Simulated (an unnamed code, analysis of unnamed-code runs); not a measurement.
**Ca_Ga in GaP (F-43m): charge-transition levels and formation energies**

Wanted: the transition levels of a substitutional impurity in GaP (F-43m), from a cell of 64 host atoms with 1 Ga taken out and 1 Ca put in.

Method: place-levels on PBE runs: charge-transition levels and formation energies with image-charge correction and potential alignment at the atomic sites, in the unnamed code.

**1. Set-up**

The cell holds 64 atoms: 31 Ga, 32 P and 1 Ca. Cell: a = 11.012 Å, b = 11.012 Å, c = 11.012 Å, α = 90.0°, β = 90.0°, γ = 90.0°. It derives from GaP (space group F-43m). Nearest the centre at fractional (0.500, 0.500, 0.500): Ca57 at 0.00 Å, P8 at 2.38 Å, P46 at 2.38 Å, P31 at 2.38 Å, P53 at 2.38 Å, Ga34 at 3.89 Å, Ga19 at 3.89 Å, Ga12 at 3.89 Å.

Structure file:

```xyz
64
Lattice="11.0120 0.0000 0.0000 0.0000 0.0000 -11.0120 0.0000 11.0120 0.0000" Properties=species:S:1:pos:R:3 pbc="T T T"
Ga    0.0000    0.0000    0.0000
Ga    0.0000    2.7530   -2.7530
Ga    2.7530    2.7530    0.0000
Ga    2.7530    0.0000   -2.7530
P     1.3765    4.1295   -1.3765
P     1.3765    1.3765   -4.1295
P     4.1295    1.3765   -1.3765
P     4.1295    4.1295   -4.1295
Ga    0.0000    5.5060    0.0000
Ga    0.0000    8.2590   -2.7530
Ga    2.7530    8.2590    0.0000
Ga    2.7530    5.5060   -2.7530
P     1.3765    9.6355   -1.3765
P     1.3765    6.8825   -4.1295
P     4.1295    6.8825   -1.3765
P     4.1295    9.6355   -4.1295
Ga    0.0000    0.0000   -5.5060
Ga    0.0000    2.7530   -8.2590
Ga    2.7530    2.7530   -5.5060
Ga    2.7530    0.0000   -8.2590
P     1.3765    4.1295   -6.8825
P     1.3765    1.3765   -9.6355
P     4.1295    1.3765   -6.8825
P     4.1295    4.1295   -9.6355
Ga    0.0000    5.5060   -5.5060
Ga    0.0000    8.2590   -8.2590
Ga    2.7530    8.2590   -5.5060
Ga    2.7530    5.5060   -8.2590
P     1.3765    9.6355   -6.8825
P     1.3765    6.8825   -9.6355
P     4.1295    6.8825   -6.8825
P     4.1295    9.6355   -9.6355
Ga    5.5060    0.0000    0.0000
Ga    5.5060    2.7530   -2.7530
Ga    8.2590    2.7530    0.0000
Ga    8.2590    0.0000   -2.7530
P     6.8825    4.1295   -1.3765
P     6.8825    1.3765   -4.1295
P     9.6355    1.3765   -1.3765
P     9.6355    4.1295   -4.1295
Ga    5.5060    5.5060    0.0000
Ga    5.5060    8.2590   -2.7530
Ga    8.2590    8.2590    0.0000
Ga    8.2590    5.5060   -2.7530
P     6.8825    9.6355   -1.3765
P     6.8825    6.8825   -4.1295
P     9.6355    6.8825   -1.3765
P     9.6355    9.6355   -4.1295
Ga    5.5060    0.0000   -5.5060
Ga    5.5060    2.7530   -8.2590
Ga    8.2590    2.7530   -5.5060
Ga    8.2590    0.0000   -8.2590
P     6.8825    4.1295   -6.8825
P     6.8825    1.3765   -9.6355
P     9.6355    1.3765   -6.8825
P     9.6355    4.1295   -9.6355
Ca    5.5060    5.5060   -5.5060
Ga    5.5060    8.2590   -8.2590
Ga    8.2590    8.2590   -5.5060
Ga    8.2590    5.5060   -8.2590
P     6.8825    9.6355   -6.8825
P     6.8825    6.8825   -9.6355
P     9.6355    6.8825   -6.8825
P     9.6355    9.6355   -9.6355
```

The host's dielectric constants go in as inputs: 10.63 for the electrons alone, 12.86 with the ions, from a response run on this crystal (DFPT, PBE) at that run's own cell.

The cell's shortest repeat is 11.0 Å.

**2. The runs of each charge state**

Levels follow from differences of total energies between charge states, each relaxed by itself.

Random displacements of about 0.05 Å break the site symmetry at the start, so that the relaxation can reach a distorted minimum if there is one. Forces are taken at the zone centre alone. The cell holds 1 electron more than the neutral one, with a uniform background that keeps it neutral on the whole.

The sampling was tested on the host first: at the k-points planned (1x1x1 Gamma-centred) its energy lies 0.076 eV an atom from the dense-mesh value, so the final energies take a denser sampling.

One state's input; the others differ in charge, spin, start and seed, and in occupations where the table says so.

qm1.relax_smeared/input.yaml

```yaml
crystal:
  lattice:
    - [5.50598403, 0.0, 0.0]
    - [0.0, 0.0, -5.50598403]
    - [0.0, 5.50598403, 0.0]
  atoms:
    - { symbol: Ga, position: [0.0, 0.0, 0.0] }
    - { symbol: Ga, position: [0.0, 0.5, 0.5] }
    - { symbol: Ga, position: [0.5, 0.0, 0.5] }
    - { symbol: Ga, position: [0.5, 0.5, 0.0] }
    - { symbol: P, position: [0.25, 0.25, 0.75] }
    - { symbol: P, position: [0.25, 0.75, 0.25] }
    - { symbol: P, position: [0.75, 0.25, 0.25] }
    - { symbol: P, position: [0.75, 0.75, 0.75] }
  supercell: [2, 2, 2]
  defects: [{ substitution: { at: 56, symbol: Ca } }]
total_charge: -1
basis:
  ecutwfc: 420
  xc_grid: 2
hamiltonian:
  xc: pbe
kpoints:
  mp_grid: { grid: [1, 1, 1] }
scf:
  occupations: { method: fermi_dirac, width: 0.01 }
  max_iter: 60
output:
  forces: true
  charged_corrections: { epsilon: 10.63, static_epsilon: 12.86 }
relax:
  f_tol: 0.01
  max_steps: 80
  random_displacement: { amplitude: 0.05, seed: 4934 }
checkpoint:
  write: "../qm1.relax_smeared.run"
  compress: false
  write_wavefunctions: true
  write_every: 100000
```

Started as:

```console
dft run input.yaml --threads 4 --pin off --max-ram 14131MiB --backend cpu --events-out ev --progress --plain --runs-dir out
```

Defect states can disperse in a cell of this size, so the energy is taken again at a 2×2×2 shifted mesh, on the relaxed structure.

The run of this state that the levels use, under PBE:

qm1.point/input.yaml

```yaml
crystal:
  checkpoint: "../qm1.relax_smeared.run"
  host: checkpoint
total_charge: -1
basis:
  ecutwfc: 420
  xc_grid: 2
hamiltonian:
  xc: pbe
kpoints:
  mp_grid: { grid: [2, 2, 2], shift: [0.5, 0.5, 0.5] }
scf:
  occupations: { method: fermi_dirac, width: 0.01 }
  max_iter: 60
output:
  forces: true
  eigenvalues: true
  charged_corrections:
    epsilon: 10.63
    static_epsilon: 12.86
    defect_position: [0.5, 0.5, 0.5]
  eigenstates: { localisation: true }
  populations: true
  band_densities: [{ bands: [v1, v1] }, { bands: [c1, c1] }]
  write_density: true
  write_potential: true
  volumetric_format: npy
checkpoint:
  read: "../qm1.relax_smeared.run"
  write: "../qm1.point.run"
  compress: false
  write_wavefunctions: false
  write_every: 100000
```

Relaxations under PBE at the zone centre alone; times on 4 threads of Arm Neoverse V1, shared host:

```csv
charge,moment (μB),occupations,outcome,steps,largest displacement against the far atoms (Å),time
0,1,fermi-dirac,converged,8,0.45,3.4 min
−1,0,fermi-dirac,converged,5,0.27,60 s
```

Single points under PBE at a 2×2×2 shifted mesh; times on 4 threads of Arm Neoverse V1, shared host:

```csv
charge,moment (μB),occupations,outcome,time
0,1,fermi-dirac,converged,8.1 min
−1,0,fermi-dirac,converged,3.3 min
```

Distances (Å) from Ca57 to the nearest atoms after relaxation with PBE:

```csv
charge,moment (μB),1.,2.,3.,4.,5.,6.
−1,0,P 2.66,P 2.66,P 2.66,P 2.66,Ga 3.94,Ga 3.94
0,1,P 2.67,P 2.67,P 2.67,P 2.69,Ga 3.84,Ga 3.84
```

**3. Levels against the band edges, PBE**

A charged cell interacts with its images and the background, and its potential has another zero than the host's. place-levels removes the first by a point-charge model, screened by the static dielectric constant since the ions have relaxed around the charge, and the second by comparing potentials at atoms far from the defect.

The host is a run of the defect-free crystal in the same cutoffs, grids and k-points, so that basis and sampling errors cancel in part in the differences. Its band edges come from a run of the primitive cell that searches the zone for them. Chemical potentials are energies per atom of Ga (alpha-Ga (Cmce)) and Ca (fcc), run with the same functional and cutoff.

levels.point.yaml

```yaml
host:
  run: host.point.run
  levels_from: { run: edges.point.run }
states: [q0_M1.point.run, qm1.point.run]
geometry_from:
  q0_M1.point.run: q0_M1.relax_smeared.run
  qm1.point.run: qm1.relax_smeared.run
chemical_potentials:
  Ga:
    energy: -3783.019396
    dataset: "<sha256 of the dataset>"
  Ca:
    energy: -1816.858349
    dataset: <sha256 of the dataset>
epsilon: 10.63
static_epsilon: 12.86
vertical:
  - { from: qm1.point.run, to: qm1.point_neutral.run }
```

Started as:

```console
dft place-levels levels.point.yaml -- --threads 4 --pin off --max-ram 14131MiB
```

Numbers of over 12 decimals in the logs are rounded to 6 here.

Log:

```text
[... repeated set-up lines and file paths are left out, and long positions are rounded to six places ...]
(0/-1) 0.072 eV above the valence edge, 1.507 eV under the conduction edge
formation energy of charge 0: +1.169 eV with the Fermi level at the valence edge
formation energy of charge -1: +1.241 eV with the Fermi level at the valence edge
vertical -1 to 0: no energy, since no alignment is typed
  the change from vertical[0].from (qm1.point.run) to vertical[0].to (qm1.point_neutral.run): by its potential at epsilon 10.63 it stands at 0.506 0.510 0.507, with an rms radius of about 5.8 Å (3.3 3.3 3.3 Å across the planes of the cell's vectors); [...]
  edges by pbe of host.levels_from (edges.point.run), its mesh sampled to repeats of 35.04 Å (the valence edge +0.218 eV and the conduction edge -0.130 eV from those of the host's own run), gap 1.579 eV; the host is sampled to repeats of 31.15 Å
  the defect's cells are sampled to repeats of 31.15 Å, like sampling
  charge 0: +0.000 eV for its dipole among its images, +0.000 omitted
  states[0] (q0_M1.point.run): levels filled in part (TS 0.006 eV): its energy is of no whole electron's
  charge -1: -143291.7460 eV with its correction of +0.085 eV, at epsilon 12.86, aligned at sites: +0.0590 eV, mean over 35 atomic sites at or beyond 5.51 Å from the defect at [0.5000, 0.5000, 0.5000], with +0.000000 for the charge's moments and without [...]
  of states[0] (q0_M1.point.run): its displacements don't fall off away from the defect: farther atoms stand 0.011 Å off the host's places. [...]
  of states[1] (qm1.point.run): it parts from the run at its places by a charge that spreads by about 3.3 Å along one vector (1.9 Å or more is wide), by its potential at epsilon 10.63, taken for that of held ions (one typed too small widens it), where the [...]
  of vertical[0].from (qm1.point.run): it parts from the run at its places by a charge that spreads by about 3.3 Å along one vector (1.9 Å or more is wide), by its potential at epsilon 10.63, taken for that of held ions (one typed too small widens it), where [...]
  vertical[0].to (qm1.point_neutral.run): levels filled in part (TS 0.014 eV): its energy is of no whole electron's
```

Elapsed: 0.25 s, on 4 threads of Arm Neoverse V1, shared host.

Levels between the charges placed, in eV above the valence top:

```csv
,gap (eV),(0/−1)
PBE,1.58,0.07
```

Corrections by state:

```csv
charge,moment (μB),image terms and alignment (eV),band filling (eV),ε used,"over the lowest of its charge, as the program ranks them, band filling apart (eV)"
0,1.0,0.000,-,-,0.000
−1,0.0,0.085,-,12.86,0.000
```

The charged structures listed were also run neutral, and place-levels reads from each pair, by the potential or the spins, how wide the charge is by which they differ; that can be the carrier of either run.

```csv
charge,rms radius (Å),spread where it is widest against the cell (Å),wide from (Å),reading
−1,5.8,3.33,1.91,wide
```

The neutral runs of these pairs need not share the spin of the lowest neutral state, and very wide values only mean spread over the cell.

From the program's caveats on the states, each cut to its opening words:

- charge 0 (1 μB): its displacements don't fall off away from the defect: farther atoms stand 0.011 Å off the host's places
- charge −1: it parts from the run at its places by a charge that spreads by about 3.3 Å along one vector (1.9 Å or more is wide), by its potential at epsilon 10.63, taken [...]

The host's formation energy from the elements is -0.432 eV per atom; it sets how far the chemical potentials can move.

Limit set by the element alone; other compounds of these elements are not counted. Chemical potentials from the elements' reference states: Ga 0.00 eV, P -0.86 eV, Ca 0.00 eV. Formation energies (Ga-rich), with the Fermi level at the valence top and at the conduction bottom (gap 1.58 eV):

```csv
charge,at valence top (eV),at conduction bottom (eV),correction included (eV)
0,1.17,1.17,0.00
−1,1.24,-0.34,0.09
```

Fermi level (eV), lowest formation energy (eV) and a bar from the least value:
```
     0.00       1.17 ##############################
     0.14       1.10 #############################
     0.29       0.95 ##########################
     0.43       0.81 #######################
     0.57       0.67 ####################
     0.72       0.52 #################
     0.86       0.38 ##############
     1.01       0.24 ###########
     1.15       0.09 #########
     1.29      -0.05 ######
     1.44      -0.19 ###
     1.58      -0.34
```

Limit set by the element alone; other compounds of these elements are not counted. Chemical potentials from the elements' reference states: P 0.00 eV, Ga -0.86 eV, Ca 0.00 eV. Formation energy by charge state (P-rich; gap 1.58 eV):

```csv
charge,at valence top (eV),at conduction bottom (eV),correction included (eV)
0,0.30,0.30,0.00
−1,0.38,-1.20,0.09
```

```csv
Fermi level (eV),lowest formation energy (eV)
0.00,0.30
0.14,0.23
0.29,0.09
0.43,-0.05
0.57,-0.20
0.72,-0.34
0.86,-0.49
1.01,-0.63
1.15,-0.77
1.29,-0.92
1.44,-1.06
1.58,-1.20
```

**4. Summary of results**

| Quantity | Value |
| --- | --- |
| gap of the host | 1.58 eV (PBE) |
| level (0/minus 1) | 0.07 eV above the valence top |
| lowest of the charges placed, just above the valence top (0.02 eV) | 0 |
| lowest of the charges placed, just below the conduction bottom (0.02 eV) | −1 |
| lowest formation energy at mid-gap of the charges run, Ga-rich | 0.45 eV |
| lowest formation energy at mid-gap of the charges run, P-rich | -0.41 eV |

**Reading.** Of the charges placed (−1 and 0), the lowest changes at 0.07 eV (0/−1) above the valence top, in a gap of 1.58 eV. (0/−1) lies nearer to a band edge than the share of the finite-size correction in it (0.09 eV), and that correction holds for a localised charge alone. (0/−1) lies 0.07 eV from a band edge, less than the doubt on such levels. Charges above 0 and below −1 were not placed, so these runs say nothing of levels that involve them. States placed: 0 at 1 μB; −1 at 0 μB. Other spin states or structures, where not listed, weren't placed. Ca is taken at its element; compounds, which aren't counted here, bound the chemical potentials and would shift these formation energies. What this leaves open: PBE makes the gap too small and tends to spread out bound carriers.

[Logs are printed without paths, hosts, clocks, repeated set-up lines and the standing remarks that a program may print on its own settings, such as how far it seeks lower states.]

[Hosts, paths, dates, database ids (printed as entryN), source tags and the programs' standing remarks are cut or masked in the printed files.]

[Where a table of states has a column of steps, it counts the stored structures, which are thinned; the runs took as many ionic steps or more.]

[A defect's name tells the site on which it was built; relaxed atoms can leave that site.]

[For some hosts the program warned that the k-mesh of the response run may be too coarse for force constants and the static dielectric constant; such warnings are not shown here.]
